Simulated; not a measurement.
## Sr2Nb2O7 (Cmc2_1): the LDA gap against the k mesh of the density

How far can the k mesh of the density be lowered for the gap of Sr2Nb2O7 (Cmc2_1)?

Main program and level: unnamed code; DFT, LDA, plane waves, PAW.

**1. The starting structure**

The structure is orthorhombic, space group Cmc2_1 (No. 36). The conventional cell has a = 3.933 Å, b = 26.726 Å, c = 5.683 Å, α = 90.00°, β = 90.00°, γ = 90.00°. Sr has 12 O at 2.54 to 2.98 Å nearest. Nearest to Sr lie 7 O at 2.44 to 3.03 Å. Nearest to Nb lie 6 O at 1.83 to 2.23 Å. Nearest to Nb lie 6 O at 1.84 to 2.19 Å. Nearest to O lie 2 Nb at 1.95 to 2.07 Å and 2 Sr at 2.54 Å. O has 1 Nb at 1.83 Å and 3 Sr at 2.51 to 2.65 Å nearest. Farther neighbours and most contacts between anions are not listed.

Geometry: measured cell, ions relaxed with LDA. The runs that relaxed it are not among those shown. The default PAW set here is soft_2. Its files were made with PBE.

**2. k mesh of the density: 2×2×2**

Contents of input.yaml:

```yaml
crystal:
  lattice:
    - [1.9665, -13.363, 0.0]
    - [1.9665, 13.363, 0.0]
    - [0.0, 0.0, 5.683]
  atoms:
    - { symbol: Sr, position: [0.5521877735, 0.4478122265, 0.5350979701] }
    - { symbol: Sr, position: [0.4478122265, 0.5521877735, 0.0350979701] }
    - { symbol: Sr, position: [0.2884570159, 0.7115429841, 0.4875494494] }
    - { symbol: Sr, position: [0.7115429841, 0.2884570159, 0.9875494494] }
    - { symbol: Nb, position: [0.1606484813, 0.8393515187, 0.5150898079] }
    - { symbol: Nb, position: [0.8393515187, 0.1606484813, 0.0150898079] }
    - { symbol: Nb, position: [0.9434264842, 0.0565735158, 0.5349215033] }
    - { symbol: Nb, position: [0.0565735158, 0.9434264842, 0.0349215033] }
    - { symbol: O, position: [0.0935471133, 0.9064528867, 0.3315407553] }
    - { symbol: O, position: [0.9064528867, 0.0935471133, 0.8315407553] }
    - { symbol: O, position: [0.2020724294, 0.7979275706, 0.2582045411] }
    - { symbol: O, position: [0.7979275706, 0.2020724294, 0.7582045411] }
    - { symbol: O, position: [0.5473132226, 0.4526867774, 0.0581390819] }
    - { symbol: O, position: [0.4526867774, 0.5473132226, 0.5581390819] }
    - { symbol: O, position: [0.9940311537, 0.0059688463, 0.2826369759] }
    - { symbol: O, position: [0.0059688463, 0.9940311537, 0.7826369759] }
    - { symbol: O, position: [0.8925161746, 0.1074838254, 0.3171551388] }
    - { symbol: O, position: [0.1074838254, 0.8925161746, 0.8171551388] }
    - { symbol: O, position: [0.3501854685, 0.6498145315, 0.0412420124] }
    - { symbol: O, position: [0.6498145315, 0.3501854685, 0.5412420124] }
    - { symbol: O, position: [0.7875113644, 0.2124886356, 0.234822764] }
    - { symbol: O, position: [0.2124886356, 0.7875113644, 0.734822764] }
kpoints:
  mp_grid: { grid: [2, 2, 2] }
  band_path:
    path:
      - [0.0, 0.0, 0.0]
      - [-0.5, 0.5, 0.0]
      - [-0.25541402, 0.74458598, 0.0]
      - [0.25541402, 0.25541402, 0.0]
      - [0.0, 0.0, 0.5]
      - [0.25541402, 0.25541402, 0.5]
      - [-0.25541402, 0.74458598, 0.5]
      - [-0.5, 0.5, 0.5]
      - [0.0, 0.5, 0.0]
    npoints: 1
hamiltonian:
  xc: lda
scf:
  occupations: { method: fixed }
  n_extra_bands: 11
output:
  eigenvalues: true
```

On the command line:

```console
dft run input.yaml --threads 24 --pin off --max-ram 82944MiB --backend cuda --events-out ev --progress --plain --runs-dir out --devices 1 --max-vram 78GiB
```

Numbers of over 12 decimals in the logs are rounded to 6 here.

Output:

```text
basis.fft_grid_basis auto: the FFT boxes are laid along the combinations [[1, 1, 0], [0, 1, 0], [0, 0, 1]] of the cell's own vectors, 3.933, 13.507 and 5.683 Å long. The dense box has 27×96×40 points. Along the cell's own vectors, as sized, it would have 96×96×40, 3.56 times as many. Of the 4 symmetry operations that the crystal satisfies within crystal.symmetry.tolerance (time reversal apart; of a slab, those that k [...]
scf.n_extra_bands = 11 over 88 filled bands (N_el = 176.0): the run solves 99 bands
GPUs: using 1 of 1 available (devices: 1).
Engine: dft, aarch64-unknown-linux-gnu
Pseudopotentials: kind: paw
Pseudopotential: Sr, paw, valence charge 10, recommended cutoff 420 eV (normal), Sr.paw
Pseudopotential: Nb, paw, valence charge 13, recommended cutoff 420 eV (normal), Nb.paw
Pseudopotential: O, paw, valence charge 6, recommended cutoff 420 eV (normal), O.paw
Functional definition: SPW92
  exchange = slater_x
  correlation = pw_c
device memory: the entry about to start is reckoned to put 11.1 GiB on a device that reports 133.5 GiB free (of which the cap on the GPU budget leaves the run 78.0 GiB)
GPU FFT provider: cuFFT
GPU libraries: cuBLAS 13.8.1, cuFFT 12.4.0, cuSOLVER 12.3.2
GPU matrix products: emulated (plane waves: as basis.precision tells), large ones in fixed point in workspaces of 1.00 GiB
Crystal: 22 atoms, lattice volume = 298.680 Å³
Basis set: ecut = 420 eV, 5889 PW (Γ), FFT grids on a1+a2, a2, a3
Bands: 99, of which v1, the nominal top of the filled ones, is band 88 counted from 1 (87 counted from 0)
Symmetry: 4 space group operations
Space group: Cmc21 (ITA 36), of the structure as read, at distance tolerance 6.7e-5 Å
k-points: 6 of 8
Non-local potential: Sr, projectors of the file, l = 0: 3, l = 1: 2, l = 2: 2
Non-local potential: Nb, projectors of the file, l = 0: 3, l = 1: 2, l = 2: 2, l = 3: 1
Non-local potential: O, projectors of the file, l = 0: 2, l = 1: 2, l = 2: 1
PAW form: soft (Blöchl's): semilocal exchange-correlation on the pseudo side does not see the compensation charge
PAW frozen core: Sr, regenerated for the run's functional, and the local potential with it (the file was generated under x = pbe(κ = 0.804, μ = 0.219515), c = pbe(β = 0.066725))
PAW frozen core: Nb, regenerated for the run's functional, and the local potential with it (the file was generated under x = pbe(κ = 0.804, μ = 0.219515), c = pbe(β = 0.066725))
PAW frozen core: O, regenerated for the run's functional, and the local potential with it (the file was generated under x = pbe(κ = 0.804, μ = 0.219515), c = pbe(β = 0.066725))
PAW one-centre angular grid: Sr, 110 points (default); XC on 64 Gauss nodes
PAW one-centre angular grid: Nb, 590 points (default); XC on 64 Gauss nodes
PAW one-centre angular grid: O, 110 points (default); XC on 64 Gauss nodes
Initial density: superposition of atomic densities (neutral atoms: chi_scale 0, normalization atom), corrected by the library's trained network
Initial wavefunctions: pseudopotential atomic-orbital guess
GPU buffer pool allocated for 103680 grid points (all kernels)
GPU transforms: local potential and band sums: pruned to the plane-wave sphere, on 27×96×40
Functional: x = slater, c = lda
SCF iter   1: F=—  HF=-39352.941146 eV  |F-HF|=—  |Δ(HF+E_count)|=         —  Δρ=1.90e-2  dr2=1.13e0  ethr=1.77e-3  ⟨swp⟩=5.0  Hψ=2409  notcnv=0  defer=52
preconditioner: auto → Resta (q_TF=auto, 2.498 Å⁻¹)  ε∞=5.8  [insulator: Δε(μ)=2.431 eV  Ē_g=11.381 eV  n_scr=78 (ndim 8)  ℏωp=25.1 eV  f_vac=0.063  ε∞_Penn≈5.8]
SCF iter   2: F=—  HF=-39352.733466 eV  |F-HF|=—  |Δ(HF+E_count)|=   2.08e-1  Δρ=7.55e-3  dr2=1.33e-1  ethr=6.44e-4  ⟨swp⟩=2.2  Hψ=1028  notcnv=0  defer=54
SCF iter   3: F=—  HF=-39352.706221 eV  |F-HF|=—  |Δ(HF+E_count)|=   2.72e-2  Δρ=2.80e-3  dr2=2.53e-2  ethr=7.54e-5  ⟨swp⟩=2.0  Hψ=894  notcnv=0  defer=54
SCF iter   4: F=—  HF=-39352.699703 eV  |F-HF|=—  |Δ(HF+E_count)|=   6.52e-3  Δρ=1.33e-3  dr2=5.05e-3  ethr=1.43e-5  ⟨swp⟩=3.0  Hψ=834  notcnv=0  defer=54
SCF iter   5: F=—  HF=-39352.698635 eV  |F-HF|=—  |Δ(HF+E_count)|=   1.07e-3  Δρ=3.09e-4  dr2=4.20e-4  ethr=2.87e-6  ⟨swp⟩=2.0  Hψ=950  notcnv=0  defer=54
SCF iter   6: F=—  HF=-39352.698916 eV  |F-HF|=—  |Δ(HF+E_count)|=   2.82e-4  Δρ=1.33e-4  dr2=7.80e-5  ethr=2.39e-7  ⟨swp⟩=2.0  Hψ=818  notcnv=0  defer=54
SCF iter   7: F=—  HF=-39352.698939 eV  |F-HF|=—  |Δ(HF+E_count)|=   2.24e-5  Δρ=7.64e-5  dr2=1.91e-5  ethr=4.43e-8  ⟨swp⟩=2.0  Hψ=986  notcnv=0  defer=47
SCF iter   8: F=—  HF=-39352.698937 eV  |F-HF|=—  |Δ(HF+E_count)|=   2.01e-6  Δρ=3.02e-5  dr2=3.75e-6  ethr=1.08e-8  ⟨swp⟩=2.0  Hψ=950  notcnv=0  defer=47
SCF iter   9: F=—  HF=-39352.698937 eV  |F-HF|=—  |Δ(HF+E_count)|=   8.14e-8  Δρ=1.01e-5  dr2=4.45e-7  ethr=2.13e-9  ⟨swp⟩=2.0  Hψ=801  notcnv=0  defer=47
SCF iter  10: F=—  HF=-39352.698937 eV  |F-HF|=—  |Δ(HF+E_count)|=   9.64e-8  Δρ=1.14e-5  dr2=3.94e-7  ethr=5.68e-11  ⟨swp⟩=10.7  Hψ=2699  notcnv=0
SCF iter  11: F=-39352.698937 eV  HF=-39352.698937 eV  |F-HF|=1.20e-8  |Δ(HF+E_count)|=   6.13e-8  Δρ=2.53e-6  dr2=2.28e-8  ethr=5.68e-11  ⟨swp⟩=1.0  Hψ=1557  notcnv=0
SCF 1 converged in 11 iterations: F = -39352.698937 eV  dr2 = 2.28e-8
[...]
device memory: the entry about to start is reckoned to put 11.1 GiB on a device that reports 133.5 GiB free (of which the cap on the GPU budget leaves the run 78.0 GiB)
NSCF: frozen V_eff on 9 k-points
SCF converged after 11 iterations
Free energy (F): -39352.698937 eV
Harris-Foulkes:  -39352.698937 eV  (|F-HF|=1.20e-8)
Internal energy: -39352.698937 eV  (E = F + TS)
E sigma→0 (E₀):  -39352.698937 eV
Fermi energy:    8.141747 eV
--- Per-component energies (eV) ---
  E_band       = -961.121807
  E_kinetic    = 5013.181665
  E_local      = -12213.993760  (includes V_loc(G=0)·N_el)
  E_nonlocal   = 1998.587040
  E_hartree    = 4089.583214
  E_xc         = -2407.068876
  E_vxc        = -2813.280167  (∫ρ·V_xc dr)
  E_paw        = -24302.222356  (= ΣΔE_a)
  E_vpaw       = -1124.819547  (= ΣTr[D̂ρ^β])
  E_aug_tail   = 0.034957  (compensation charges beyond the density's cutoff)
  E_ewald      = -11535.037041
  E_core_change = 4.236220  (= ΣΔE_core)
  E_smearing   = -0.000000  (= −TS)
  E_closure    = 0.000000  (closes the sum)
  Σ components = -39352.698937   (vs F -39352.698937, Δ=0.00e0)
--- Band table (eV; the first three rows and the last of 6) ---
  k-point 0: bands = [... 84 lower, 7.5855, 7.6610, 7.7443, 8.0569, 10.7893, 11.0708, 11.4838, 11.5965, ... 7 higher]
  k-point 1: bands = [... 84 lower, 7.4470, 7.4470, 7.6959, 7.6959, 11.0818, 11.0818, 11.7723, 11.7723, ... 7 higher]
  k-point 2: bands = [... 84 lower, 7.9404, 8.0815, 8.0997, 8.1417, 11.6919, 12.3390, 12.6443, 12.6845, ... 7 higher]
  k-point 5: bands = [... 84 lower, 7.4258, 7.4258, 7.6092, 7.6092, 11.1019, 11.1019, 11.6982, 11.6982, ... 7 higher]
```

It took 1.5 s on 1 × NVIDIA GB200 (shared by 2 runs) with 24 threads of Arm Neoverse V2, shared host; peak memory 1.1 GiB.

Reading the cycles: dr2 is the Hartree energy of the density residual (eV), the measure of convergence; HF is the Harris–Foulkes estimate of the energy, which meets the free energy F at convergence.

This step gave:

```
gap                  : 2.648 eV
valence top at       : k = (0.000, 0.500, 0.000)
conduction bottom at : Γ
least direct gap     : 2.732 eV
```

The gap is indirect, with the least direct gap 0.08 eV higher.

**3. k mesh of the density: 4×4×2**

input.yaml, as its differences from that of step 2:

```diff
@@ -29,3 +29,3 @@
 kpoints:
-  mp_grid: { grid: [2, 2, 2] }
+  mp_grid: { grid: [4, 4, 2] }
   band_path:
```

Output:

```text
[...]
GPUs: using 1 of 1 available (devices: 1).
[...]
GPU FFT provider: cuFFT
GPU libraries: cuBLAS 13.8.1, cuFFT 12.4.0, cuSOLVER 12.3.2
[...]
Crystal: 22 atoms, lattice volume = 298.680 Å³
Basis set: ecut = 420 eV, 5889 PW (Γ), FFT grids on a1+a2, a2, a3
Bands: 99, of which v1, the nominal top of the filled ones, is band 88 counted from 1 (87 counted from 0)
Symmetry: 4 space group operations
[...]
--- Band table (eV; the first three rows and the last of 14) ---
  k-point 0: bands = [... 84 lower, 7.5761, 7.6634, 7.7534, 8.0450, 10.7870, 11.0633, 11.4701, 11.6044, ... 7 higher]
  k-point 1: bands = [... 84 lower, 7.4425, 7.4425, 7.6918, 7.6918, 11.0781, 11.0781, 11.7795, 11.7795, ... 7 higher]
  k-point 2: bands = [... 84 lower, 7.6077, 7.6573, 7.6677, 8.0867, 11.5183, 11.6193, 11.8179, 11.9860, ... 7 higher]
  k-point 13: bands = [... 84 lower, 7.4206, 7.4206, 7.6041, 7.6041, 11.0974, 11.0974, 11.7062, 11.7062, ... 7 higher]
[key lines of the parts left out:]
SCF converged after 11 iterations
Free energy (F): -39352.785441 eV
Fermi energy:    8.135241 eV
```

The job ended after 1.9 s (1 × NVIDIA GB200 (shared by 2 runs) with 24 threads; peak memory 1.1 GiB; 9 s of CPU time).

Numbers from this step:

```yaml
gap: 2.652 eV
valence_top_at: k = (0.000, 0.500, 0.000)
conduction_bottom_at: Γ
least_direct_gap: 2.742 eV
```

The gap is 2.652 eV, +0.004 eV from the run before at this level.

**4. k mesh of the density: 6×6×4 (the default)**

input.yaml, as its differences from that of step 3:

```diff
@@ -29,15 +29,10 @@
 kpoints:
-  mp_grid: { grid: [4, 4, 2] }
+  mp_grid: { grid: [6, 6, 4] }
   band_path:
     path:
-      - [0.0, 0.0, 0.0]
-      - [-0.5, 0.5, 0.0]
-      - [-0.25541402, 0.74458598, 0.0]
-      - [0.25541402, 0.25541402, 0.0]
-      - [0.0, 0.0, 0.5]
-      - [0.25541402, 0.25541402, 0.5]
-      - [-0.25541402, 0.74458598, 0.5]
-      - [-0.5, 0.5, 0.5]
-      - [0.0, 0.5, 0.0]
-    npoints: 1
+      - [[0.0, 0.0, 0.0], [-0.5, 0.5, 0.0], [-0.25541402, 0.74458598, 0.0]]
+      - [[0.25541402, 0.25541402, 0.0], [0.0, 0.0, 0.0], [0.0, 0.0, 0.5], [0.25541402, 0.25541402, 0.5]]
+      - [[-0.25541402, 0.74458598, 0.5], [-0.5, 0.5, 0.5], [-0.5, 0.5, 0.0]]
+      - [[0.0, 0.0, 0.0], [0.0, 0.5, 0.0], [0.0, 0.5, 0.5], [0.0, 0.0, 0.5], [-0.5, 0.5, 0.5]]
+    npoints: 10
 hamiltonian:
@@ -45,3 +40,3 @@
 scf:
-  occupations: { method: fixed }
+  occupations: { method: fermi_dirac, width: 0.02 }
   n_extra_bands: 11
```

Output:

```text
[...]
GPUs: using 1 of 1 available (devices: 1).
[...]
concurrent solve slots: 20 of 24 are kept, ahead of what memory takes: no pass of the eigensolver takes more rounds on 20
[...]
GPU FFT provider: cuFFT
GPU libraries: cuBLAS 13.8.1, cuFFT 12.4.0, cuSOLVER 12.3.2
[...]
Crystal: 22 atoms, lattice volume = 298.680 Å³
[...]
--- Band table (eV; the first three rows and the last of 39) ---
  k-point 0: bands = [... 84 lower, 7.5724, 7.6603, 7.7485, 8.0384, 10.7856, 11.0619, 11.4682, 11.6035, ... 7 higher]
  k-point 1: bands = [... 84 lower, 7.4551, 7.4657, 7.7158, 7.9248, 10.9612, 11.0729, 11.5708, 11.8550, ... 7 higher]
  k-point 2: bands = [... 84 lower, 7.4395, 7.4395, 7.6876, 7.6876, 11.0766, 11.0766, 11.7784, 11.7784, ... 7 higher]
  k-point 38: bands = [... 84 lower, 7.4171, 7.4171, 7.6003, 7.6003, 11.0959, 11.0959, 11.7053, 11.7053, ... 7 higher]
[key lines of the parts left out:]
SCF converged after 11 iterations
Free energy (F): -39352.804738 eV
Fermi energy:    9.477628 eV
```

Elapsed: 4.5 s, on 1 × NVIDIA GB200 (shared by 2 runs) with 24 threads; peak memory 1.2 GiB; 57 s of CPU time.

This step gave:

```yaml
gap: 2.652 eV
valence_top_at: S
conduction_bottom_at: Γ
least_direct_gap: 2.747 eV
```

The gap is 2.652 eV, +0.001 eV from the run before at this level.

**5. k mesh of the density: 8×8×6**

input.yaml, as its differences from that of step 4:

```diff
@@ -29,10 +29,15 @@
 kpoints:
-  mp_grid: { grid: [6, 6, 4] }
+  mp_grid: { grid: [8, 8, 6] }
   band_path:
     path:
-      - [[0.0, 0.0, 0.0], [-0.5, 0.5, 0.0], [-0.25541402, 0.74458598, 0.0]]
-      - [[0.25541402, 0.25541402, 0.0], [0.0, 0.0, 0.0], [0.0, 0.0, 0.5], [0.25541402, 0.25541402, 0.5]]
-      - [[-0.25541402, 0.74458598, 0.5], [-0.5, 0.5, 0.5], [-0.5, 0.5, 0.0]]
-      - [[0.0, 0.0, 0.0], [0.0, 0.5, 0.0], [0.0, 0.5, 0.5], [0.0, 0.0, 0.5], [-0.5, 0.5, 0.5]]
-    npoints: 10
+      - [0.0, 0.0, 0.0]
+      - [-0.5, 0.5, 0.0]
+      - [-0.25541402, 0.74458598, 0.0]
+      - [0.25541402, 0.25541402, 0.0]
+      - [0.0, 0.0, 0.5]
+      - [0.25541402, 0.25541402, 0.5]
+      - [-0.25541402, 0.74458598, 0.5]
+      - [-0.5, 0.5, 0.5]
+      - [0.0, 0.5, 0.0]
+    npoints: 1
 hamiltonian:
@@ -40,3 +45,3 @@
 scf:
-  occupations: { method: fermi_dirac, width: 0.02 }
+  occupations: { method: fixed }
   n_extra_bands: 11
```

Output:

```text
[...]
GPUs: using 1 of 1 available (devices: 1).
[...]
GPU FFT provider: cuFFT
GPU libraries: cuBLAS 13.8.1, cuFFT 12.4.0, cuSOLVER 12.3.2
[...]
Crystal: 22 atoms, lattice volume = 298.680 Å³
Basis set: ecut = 420 eV, 5889 PW (Γ), FFT grids on a1+a2, a2, a3
Bands: 99, of which v1, the nominal top of the filled ones, is band 88 counted from 1 (87 counted from 0)
Symmetry: 4 space group operations
[...]
--- Band table (eV; the first three rows and the last of 84) ---
  k-point 0: bands = [... 84 lower, 7.5724, 7.6602, 7.7485, 8.0383, 10.7856, 11.0620, 11.4683, 11.6035, ... 7 higher]
  k-point 1: bands = [... 84 lower, 7.5107, 7.5999, 7.7206, 7.9851, 10.8801, 11.0584, 11.6411, 11.6914, ... 7 higher]
  k-point 2: bands = [... 84 lower, 7.4082, 7.4237, 7.6546, 7.8459, 11.0192, 11.0919, 11.5904, 11.8964, ... 7 higher]
  k-point 83: bands = [... 84 lower, 7.4171, 7.4171, 7.6002, 7.6002, 11.0959, 11.0959, 11.7053, 11.7053, ... 7 higher]
[key lines of the parts left out:]
SCF converged after 11 iterations
Free energy (F): -39352.804694 eV
Fermi energy:    8.133265 eV
```

The job ended after 4.7 s (1 × NVIDIA GB200 (shared by 2 runs) with 24 threads; peak memory 1.1 GiB; 53 s of CPU time).

Numbers from this step:

```
gap                  : 2.652 eV
valence top at       : k = (0.000, 0.500, 0.000)
conduction bottom at : Γ
least direct gap     : 2.747 eV
```

The gap is 2.652 eV, as in the run before at this level.

**6. The series**

Differences are against the last row; a negative gap means that bands overlap, and a run with a band path holds that path's time. Times are wall times on 1 × NVIDIA GB200 (shared by 2 runs) with 24 threads of Arm Neoverse V2, shared host, good to a factor of about two.

```csv
k mesh of the density,gap (eV),direct gap (eV),gap error (eV),energy error (meV/atom),irreducible k,time
2×2×2,2.648,2.732,−0.005,+4.8,6,1.5 s
4×4×2,2.652,2.742,−0.001,+0.9,14,1.9 s
6×6×4,2.652,2.747,+0.0001,+0.0,39,4.5 s
8×8×6,2.652,2.747,+0.000,+0.0,84,4.7 s
```

**7. What came out**

```
2×2×2 : 2.648 eV
4×4×2 : 2.652 eV
6×6×4 : 2.652 eV
8×8×6 : 2.652 eV
```

In words: The gap holds to 0.02 eV from 2×2×2 on, the cheapest setting tried. At 2×2×2 the gap is off by −0.005 eV and the energy by +5 meV/atom. The gap is read over the mesh and added points near the edges, so meshes differ mainly through the density and, for a hybrid, the exchange operator.

[Paths, hosts, dates, memory and timing lines, banners, echoed tables and standing remarks are left out of the program output.]

[Logs are printed without paths, hosts, clocks, repeated set-up lines and the standing remarks that a program may print on its own settings, such as how far it seeks lower states.]

[Runs of the session that timed out or met a known fault of the program may be left out.]

[Cells called generated may have been cut or substituted from an entry of the Crystallography Open Database or the Materials Project.]

[Hosts, paths, dates, database ids (printed as entryN), source tags and the programs' standing remarks are cut or masked in the printed files.]
